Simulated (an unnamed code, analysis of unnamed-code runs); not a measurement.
# BP (F-43m): Ca_B, q = 0, part 2 of 2

How does the lattice of BP (F-43m) respond to Ca_B at charge 0, and which states lie at the filling edge? The model is a cell of 64 host atoms with 1 B taken out and 1 Ca put in.

unnamed code; plane-wave PAW DFT, LDA; relaxation and single points of a defect supercell.

So far: Set-up; Relaxing the atoms, LDA.

## (3) Single point on the relaxed structure

Level of this step: plane-wave PAW DFT, LDA; single point of a neutral defect supercell on the structure relaxed with LDA (unnamed code).

The relaxed structure is kept and the sampling changed to a 2×2×2 shifted mesh. This run also reports how far each state near the gap is spread, and the spin density at the nuclei.

The sampling is now a 2×2×2 shifted mesh.

Input file q0_M1.point/input.yaml:

```yaml
crystal:
  checkpoint: "../q0_M1.relax_smeared.run"
  host: checkpoint
basis:
  ecutwfc: 420
  xc_grid: 2
hamiltonian:
  xc: lda
kpoints:
  mp_grid: { grid: [2, 2, 2], shift: [0.5, 0.5, 0.5] }
magnetization:
  spin_polarized: true
  initial_magnetization: 1
  spin_locking: { lock_magnetization: hard }
scf:
  occupations: { method: fermi_dirac, width: 0.01 }
  max_iter: 80
output:
  forces: true
  eigenvalues: true
  charged_corrections:
    epsilon: 9.3
    static_epsilon: 9.45
    defect_position: [0.5, 0.5, 0.5]
  eigenstates: { localisation: true }
  populations: true
  efg: {}
checkpoint:
  write: "../q0_M1.point.run"
  compress: false
  write_wavefunctions: false
  write_every: 100000
```

Started as:

```bash
$ dft run input.yaml --threads 4 --pin off --max-ram 7536MiB --backend cpu --events-out ev --progress --plain --runs-dir out
```

Numbers of over 12 decimals in the logs are rounded to 6 here.

The program printed:

```text
[...]
crystal.checkpoint: the structure is that of <dir>, a `relax` run, at its step 15: its result, under lda at a charge of 0 e; 64 atoms read, 0 with a starting moment; no density is read with it (checkpoint.read); crystal.structure_sha256 for this input is
[...]
Crystal: 64 atoms, lattice volume = 724.303 Å³
Basis set: ecut = 420 eV, 14147 PW (Γ), exchange–correlation on 128×128×128 points (8 copies of the dense FFT grid, shifted against one another)
Bands: 196, of which v1, the nominal top of the filled ones, is band 132 counted from 1 (131 counted from 0)
Symmetry: 1 space group operations
[...]
k-points: 4 of 8 (time reversal used)
[...]
Starting moments: Σ|m| = 1 μB on 64 of 64 sites
[...]
SCF iter   1: F=—  HF=-29700.732226 eV  |F-HF|=—  |Δ(HF+E_count)|=         —  Δρ=4.91e-2 (↑4.91e-2 ↓4.83e-2)  dr2=1.04e2  dr2_m=2.61e-2  M=1.000 μB ∫|m|=1.001 μB  β_m=0.30  ethr=3.10e-3  ⟨swp⟩=12.1  Hψ=9535  notcnv=0  defer=130
[...]
spin=Collinear: Resta preconditioning applied to the charge; magnetization (m = ρ↑ − ρ↓) channel mixes plain (no charge-response kernel on spin).
SCF iter   2: F=—  HF=-29681.689689 eV  |F-HF|=—  |Δ(HF+E_count)|=    1.90e1  Δρ=3.14e-2 (↑3.14e-2 ↓3.12e-2)  dr2=3.42e1  dr2_m=1.77e-2  M=1.000 μB ∫|m|=1.001 μB  β_m=0.50  ethr=3.10e-3  ⟨swp⟩=3.0  Hψ=2976  notcnv=0  defer=458
[...]
SCF iter  10: F=-29669.612811 eV  HF=-29669.612811 eV  |F-HF|=6.74e-9  |Δ(HF+E_count)|=   3.04e-8  Δρ=5.80e-7 (↑5.80e-7 ↓5.78e-7)  dr2=1.35e-8  dr2_m=1.53e-11  M=1.000 μB ∫|m|=1.020 μB  ethr=3.80e-11  ⟨swp⟩=15.8  Hψ=9974  notcnv=0
SCF 1 converged in 10 iterations: F = -29669.612811 eV  dr2 = 1.35e-8
[...]
SCF converged after 10 iterations
Stability checked in part: among states of this total moment the steps that led to this state did not find it unstable. No probe was made; neither looks for a lower state of another moment (fixed_total_moment; see scf.lower_state_search)
Magnetization: 1.0000 μB (132.0000 up, 131.0000 down)
Absolute magnetization: 1.0213 μB (∫|ρ↑−ρ↓|, with the PAW one-centre terms)
[...]
Per-site moments (μB) at R_I (Å): [(0.00176412, 0.803197), (0.000139033, 0.796768), (0.00141444, 0.800150), [... 61 left out ...]
Free energy (F): -29669.612811 eV
[...]
Internal energy: -29669.612810 eV  (E = F + TS)
E sigma→0 (E₀):  -29669.612810 eV
Entropy (-TS):   -0.000001 eV (-0.000 meV/atom)
Fermi energy:    10.179157 (↑ 10.720919, ↓ 10.020341) eV
[...]
--- Forces (eV/Å), atoms counted from 1 ---
  atom   1  B      0.04720241    -0.00014282     0.00096658
  atom   2  B      0.12522623     0.02670052    -0.02557718
  [... 5 atoms left out ...]
  atom   8  P     -0.06672451     0.07349429    -0.06985624
  [... 18 atoms left out ...]
  atom  27  B      0.04061201     0.07082870    -0.04970353
  atom  28  B      0.03981574     0.05034424    -0.06952570
  [... 2 atoms left out ...]
  atom  31  P     -0.02353825    -0.18989953     0.18862965
  [... 2 atoms left out ...]
  atom  34  B      0.05540643     0.00224821    -0.00103838
  [... 11 atoms left out ...]
  atom  46  P     -0.06504784    -0.08854188    -0.10853251
  [... 6 atoms left out ...]
  atom  53  P     -0.06589957     0.11431812     0.09230980
  [... 3 atoms left out ...]
  atom  57  Ca     0.23753666     0.09247310    -0.09832654
  [... 1 atom left out ...]
  atom  59  B      0.09094919     0.13024959    -0.07981356
  atom  60  B      0.09021894     0.08118067    -0.12636561
  [... 4 atoms left out ...]
  max |Σ_I F_I| component: 2.96e-5 eV/Å
--- PAW observables at the nuclei: V_zz in 10²¹ V/m², potentials from the cell's mean, atoms counted from 1 ---
  [... 14 lines on atoms farther from the defect left out ...]
  atom   8  P  V_zz =    -8.061205   η = 0.2639   by run symmetry: allowed
            electrostatic potential = -1497.834663 V   contact ρ = 15875.560633 e/Å³   contact ρ_s (e/Å³): all electrons +0.065429, valence +0.071323
  [... 36 lines on atoms farther from the defect left out ...]
  atom  27  B  V_zz =    -0.185256   η = 0.4591   by run symmetry: allowed
[...]
atom  28  B  V_zz =    -0.184929   η = 0.4569   by run symmetry: allowed
[...]
atom  31  P  V_zz =    -8.004852   η = 0.0203   by run symmetry: allowed
[...]
atom  34  B  V_zz =    -0.200923   η = 0.9559   by run symmetry: allowed
[...]
atom  46  P  V_zz =    -5.597793   η = 0.3659   by run symmetry: allowed
[...]
atom  53  P  V_zz =    -5.603987   η = 0.3634   by run symmetry: allowed
[...]
atom  57  Ca V_zz =    -1.745328   η = 0.7585   by run symmetry: allowed
[...]
atom  59  B  V_zz =    -0.214494   η = 0.7376   by run symmetry: allowed
[...]
atom  60  B  V_zz =    -0.214549   η = 0.7470   by run symmetry: allowed
[...]
--- Band table (eV; the first three rows and the last of 8) ---
[...]
[... further k-points left out ...]
--- Löwdin populations: 64 sites ---
  site symbol       q [e]    m [muB]
     0      B      3.7077     0.0028
     1      B      3.6969     0.0004
  [... 5 atoms left out ...]
     7      P      4.7246     0.0757
  [... 18 atoms left out ...]
    26      B      3.6987     0.0061
    27      B      3.6988     0.0062
  [... 2 atoms left out ...]
    30      P      4.7657     0.0036
  [... 2 atoms left out ...]
    33      B      3.7466     0.0052
  [... 11 atoms left out ...]
    45      P      4.6024     0.2042
  [... 6 atoms left out ...]
    52      P      4.6020     0.2036
  [... 3 atoms left out ...]
    56     Ca      8.2691     0.0064
  [... 1 atom left out ...]
    58      B      3.7427     0.0098
    59      B      3.7428     0.0098
  [... 4 atoms left out ...]
  spilling = 0.009665 (of n_electrons = 263.000000)
```

It took 1.7 min on 4 threads of Arm Neoverse V1, shared host; peak memory 3 GiB.

The column dr2 measures how far the density is from self-consistency, as an energy; F and HF (Harris–Foulkes) agree once it is small.

Under LDA at a 2×2×2 shifted mesh the largest force component on this structure is 0.34 eV/Å, so it isn't at rest in these settings.

States next to the filling edge at the first k-point, on the run's own zero (eigenstates.tsv). The participation number counts the atoms that a state is spread over, of 64; bands count from 0.

```tsv
spin	band	energy (eV)	occupation	participation	largest share on	share
down	125	8.572	1.00	52.1	B33	0.03
down	126	8.753	1.00	20.5	P31	0.18
down	127	9.030	1.00	43.6	P46	0.06
down	128	9.095	1.00	57.7	B9	0.03
down	129	9.435	1.00	7.6	P8	0.33
down	130	9.708	1.00	22.3	P31	0.13
down	131	10.380	0.00	15.4	P46	0.16
down	132	11.251	0.00	59.6	B2	0.03
down	133	11.329	0.00	61.5	B35	0.02
down	134	11.551	0.00	57.6	P5	0.03
down	135	11.878	0.00	57.2	Ca57	0.04
up	126	8.711	1.00	21.2	P31	0.17
up	127	8.971	1.00	43.2	P46	0.06
up	128	9.071	1.00	57.2	B9	0.03
up	129	9.360	1.00	7.9	P8	0.33
up	130	9.644	1.00	21.6	P31	0.15
up	131	10.223	1.00	15.7	P46	0.15
up	132	11.234	0.00	59.3	B2	0.03
up	133	11.315	0.00	61.5	B35	0.02
up	134	11.533	0.00	57.6	P5	0.03
up	135	11.856	0.00	54.4	P46	0.04
up	136	11.859	0.00	56.7	Ca57	0.04
```

Valence electrons by atom (Löwdin), nearest atoms first, with the excess over far atoms of the same element, which can also hold differences between inequivalent host sites (the log counts sites from 0):

```tsv
atom	distance from the centre (Å)	electrons	excess
Ca57	0.72	8.269	-
P31	1.98	4.766	0.562
P8	2.26	4.725	0.521
P46	2.69	4.602	0.399
P53	2.70	4.602	0.398
B34	3.18	3.747	0.024
B27	3.18	3.699	-0.024
B28	3.18	3.699	-0.024
```

The largest moments in the atoms' spheres: P46 0.06, P53 0.06, Ca57 0.03, B33 0.03, P8 0.02, B9 0.02 μB.

Isotropic hyperfine couplings from the contact spin densities (Fermi contact term with core polarisation, no dipolar part), the largest:

```tsv
atom	isotope	distance from the centre (Å)	contact spin density (e/Å³)	A (MHz)
P53	31P	2.70	0.676	181.4
P46	31P	2.69	0.669	179.5
P48	31P	4.92	0.203	54.6
P56	31P	4.92	0.203	54.4
P47	31P	4.94	0.163	43.8
P55	31P	4.95	0.163	43.8
P45	31P	4.93	0.116	31.2
P54	31P	4.93	0.116	31.1
P8	31P	2.26	0.0654	17.6
B33	11B	6.35	0.0523	11.1
```

## (4) A variation

The first relaxation is repeated from another random start, with a change in its input.

Input file q0_M1.try0/input.yaml:

```yaml
crystal:
  lattice:
    - [8.98063008, 0.0, 0.0]
    - [0.0, 0.0, -8.98063008]
    - [0.0, 8.98063008, 0.0]
  atoms:
    - { symbol: B, position: [0.0, 0.0, 0.0] }
    - { symbol: B, position: [0.0, 0.25, 0.25] }
[... 5 atom lines left out ...]
    - { symbol: P, position: [0.375, 0.375, 0.375] }
[... 3 atom lines left out ...]
    - { symbol: B, position: [0.25, 0.25, 0.5] }
[... 6 atom lines left out ...]
    - { symbol: B, position: [0.25, 0.5, 0.25] }
[... 7 atom lines left out ...]
    - { symbol: B, position: [0.25, 0.5, 0.75] }
[... 3 atom lines left out ...]
    - { symbol: P, position: [0.375, 0.625, 0.625] }
[... 10 atom lines left out ...]
    - { symbol: B, position: [0.5, 0.25, 0.75] }
[... 1 atom line left out ...]
    - { symbol: B, position: [0.75, 0.25, 0.5] }
[... 1 atom line left out ...]
    - { symbol: P, position: [0.625, 0.375, 0.625] }
[... 3 atom lines left out ...]
    - { symbol: B, position: [0.5, 0.75, 0.25] }
    - { symbol: B, position: [0.75, 0.5, 0.25] }
[... 1 atom line left out ...]
    - { symbol: P, position: [0.625, 0.625, 0.375] }
[... 3 atom lines left out ...]
    - { symbol: Ca, position: [0.5, 0.5, 0.5] }
[... 6 atom lines left out ...]
    - { symbol: P, position: [0.875, 0.875, 0.875] }
  host:
    repeats: [2, 2, 2]
    atoms:
      - { symbol: B, position: [0.0, 0.0, 0.0] }
      - { symbol: B, position: [0.0, 0.5, 0.5] }
      # ... 6 more atoms of the perfect host
basis:
  ecutwfc: 420
  xc_grid: 2
hamiltonian:
  xc: lda
kpoints:
  mp_grid: { grid: [1, 1, 1] }
magnetization:
  spin_polarized: true
  initial_magnetization: 1
  spin_locking: { lock_magnetization: hard }
scf:
  occupations: { method: fermi_dirac, width: 0.3 }
  max_iter: 80
output:
  forces: true
  charged_corrections:
    epsilon: 9.3
    static_epsilon: 9.45
    defect_position: [0.5, 0.5, 0.5]
relax:
  f_tol: 0.01
  max_steps: 40
  random_displacement: { amplitude: 0.05, seed: 118 }
```

The program printed:

```text
[...]
band count auto-derived: 212 (N_el = 263.0; filled up to band 132; 196 by the electrons, moments and atoms)
[...]
Crystal: 64 atoms, lattice volume = 724.303 Å³
Basis set: ecut = 420 eV, 14147 PW (Γ), exchange–correlation on 128×128×128 points (8 copies of the dense FFT grid, shifted against one another)
Bands: 212, of which v1, the nominal top of the filled ones, is band 132 counted from 1 (131 counted from 0)
Symmetry: 1 space group operations
k-points: 1
[...]
Starting moments: Σ|m| = 1 μB on 64 of 64 sites
[...]
SCF iter   1: F=—  HF=-29701.625683 eV  |F-HF|=—  |Δ(HF+E_count)|=         —  Δρ=6.03e-2 (↑6.03e-2 ↓5.97e-2)  dr2=2.93e2  dr2_m=1.89e-3  M=1.000 μB ∫|m|=1.000 μB  β_m=0.30  ethr=3.10e-3  ⟨swp⟩=14.0  Hψ=2968  notcnv=0
[...]
SCF iter  10: F=-29652.319311 eV  HF=-29652.319313 eV  |F-HF|=1.90e-6  |Δ(HF+E_count)|=   2.89e-6  Δρ=5.59e-6 (↑5.59e-6 ↓5.58e-6)  dr2=2.27e-6  dr2_m=1.08e-9  M=1.000 μB ∫|m|=1.000 μB  ethr=9.51e-10  ⟨swp⟩=5.0  Hψ=1170  notcnv=0
SCF 1 converged in 10 iterations: F = -29652.319311 eV  dr2 = 2.27e-6
[...]
relax step   1: F+E_penalty+E_count = -29652.31931073 eV  Δ(F+E_penalty+E_count) = +0.000e0 eV  max|allowed force component| = 9.447e0 eV/Å  Δτ_max = 0.0000 Å  (10 SCF iters, dr2 threshold 2.50e-6 eV, accepted)
[...]
[... 7 atoms left out ...]
  atom  27  B      0.00067421    -0.00091241    -0.00024428
  [... 3 atoms left out ...]
  atom  31  P     -0.00212410     0.00257215    -0.00199001
  [... 10 atoms left out ...]
  atom  42  B     -0.00055158    -0.00199481    -0.00102705
  [... 1 atom left out ...]
  atom  44  B      0.00009992    -0.00064439     0.00028119
  [... 1 atom left out ...]
  atom  46  P      0.00170702     0.00471581     0.00206918
  [... 6 atoms left out ...]
  atom  53  P     -0.00325278     0.00630598     0.00354913
  [... 3 atoms left out ...]
  atom  57  Ca     0.00415021     0.00282356    -0.00298409
[...]
max |Σ_I F_I| component: 1.16e-4 eV/Å
--- Band table (eV) ---
[...]
--- Relaxed structure (12 steps of the walk, 12 accepted, 0 SCFs on fresh bases) ---
  F+E_penalty+E_count = -29665.08684531 eV   max|allowed force component| = 8.328e-3 eV/Å
  atoms:
    - { symbol: B, position: [0.001089, 0.001865, -0.001320] }
    - { symbol: B, position: [0.000799, 0.251534, 0.248043] }
[...]
- { symbol: P, position: [0.339631, 0.340299, 0.328493] }
[...]
- { symbol: B, position: [0.245864, 0.246627, 0.495817] }
[...]
- { symbol: B, position: [0.245170, 0.505576, 0.241942] }
[...]
- { symbol: B, position: [0.245509, 0.504611, 0.754265] }
[...]
- { symbol: P, position: [0.337943, 0.673298, 0.661731] }
    [... 10 atoms left out ...]
    - { symbol: B, position: [0.503881, 0.246428, 0.754108] }
    [... 1 atom left out ...]
    - { symbol: B, position: [0.757728, 0.245909, 0.494731] }
    [... 1 atom left out ...]
    - { symbol: P, position: [0.671987, 0.339341, 0.660994] }
    [... 6 atoms left out ...]
    - { symbol: P, position: [0.624562, 0.625372, 0.375235] }
    [... 3 atoms left out ...]
    - { symbol: Ca, position: [0.449728, 0.451337, 0.551089] }
    [... 7 atoms left out ...]
[key lines of the parts left out:]
SCF converged after 6 iterations
Magnetization: 1.0000 μB (132.0000 up, 131.0000 down)
Free energy (F): -29665.086845 eV
Fermi energy:    10.203860 (↑ 10.436214, ↓ 10.202384) eV
```

Elapsed: 72 s, on 4 threads; peak memory 1.1 GiB; 4.7 min of CPU time.

The run converged with other settings, drawn as a test and not checked for convergence; the results below rest on the first set.

What was changed: wide smearing.

Its energy stands 1.056 eV below that of the sound run, in free energy, which holds the smearing's entropy term.

From the caveats of place-levels on the LDA run of this state at a 2×2×2 shifted mesh, each cut to its opening words:

- charge 0 (1 μB): its alignment with the host at atomic sites is doubtful: the mean over the far sites moves by -0.1733 eV from their farther parts to their nearer, more than [...]
- charge 0 (1 μB): its displacements don't fall off away from the defect: farther atoms stand 0.026 Å off the host's places
- charge 0 (1 μB): its moments are held at its close (magnetization.spin_locking), by a field of 0.044 eV a Bohr magneton, and its energy and levels are of the state that this [...]

## (5) What came out

```
charge                                                                 : 0
total moment                                                           : 1.00 μB, locked in the input
energy gained in the first finished relaxation of this state as set up : 12.32 eV, from the randomly displaced start
largest displacement from the ideal sites                              : 0.76 Å
neighbours of Ca57                                                     : P 2.44, P 2.44, P 2.46, B 2.64, B 2.64, P 2.65 Å
move of Ca57 off its site                                              : 0.73 Å
states at the filling edge                                             : highest filled above lowest empty
```

At charge 0 the cell relaxes by 12.32 eV from its start (a figure that depends in part on that start) in its first finished relaxation; after the last one (LDA) atoms stand up to 0.76 Å from the ideal sites. place-levels (LDA) holds charge 0 at 1 μB, and puts (0/−1) at 0.64 eV above the valence top, with a gap of 1.14 eV. The energy fell by 12.317 eV from the randomly displaced start; against the sites as typed, P53 ends farthest off, by 0.76 Å, once the mean shift is taken out. Ca57 ends 0.72 Å from where it was put, so the defect's name tells the start alone. Under LDA at a 2×2×2 shifted mesh, the highest filled level lies above the lowest empty one, over k-points or spin channels, under a smearing of 0.01 eV. Under LDA the spin or a carrier reads as spread out; as far as it is, those hyperfine couplings shrink as the cell grows and aren't those of a centre alone. Limits: the images are only 9.0 Å apart; LDA makes the gap too small and tends to spread out bound carriers; force components of up to 0.34 eV/Å remain in a run at the final settings.

[Logs are printed without paths, hosts, clocks, repeated set-up lines and the standing remarks that a program may print on its own settings, such as how far it seeks lower states.]

[Hosts, paths, dates, database ids (printed as entryN), source tags and the programs' standing remarks are cut or masked in the printed files.]

[A defect's name tells the site on which it was built; relaxed atoms can leave that site.]

[For some hosts the program warned that the k-mesh of the response run may be too coarse for force constants and the static dielectric constant; such warnings are not shown here.]
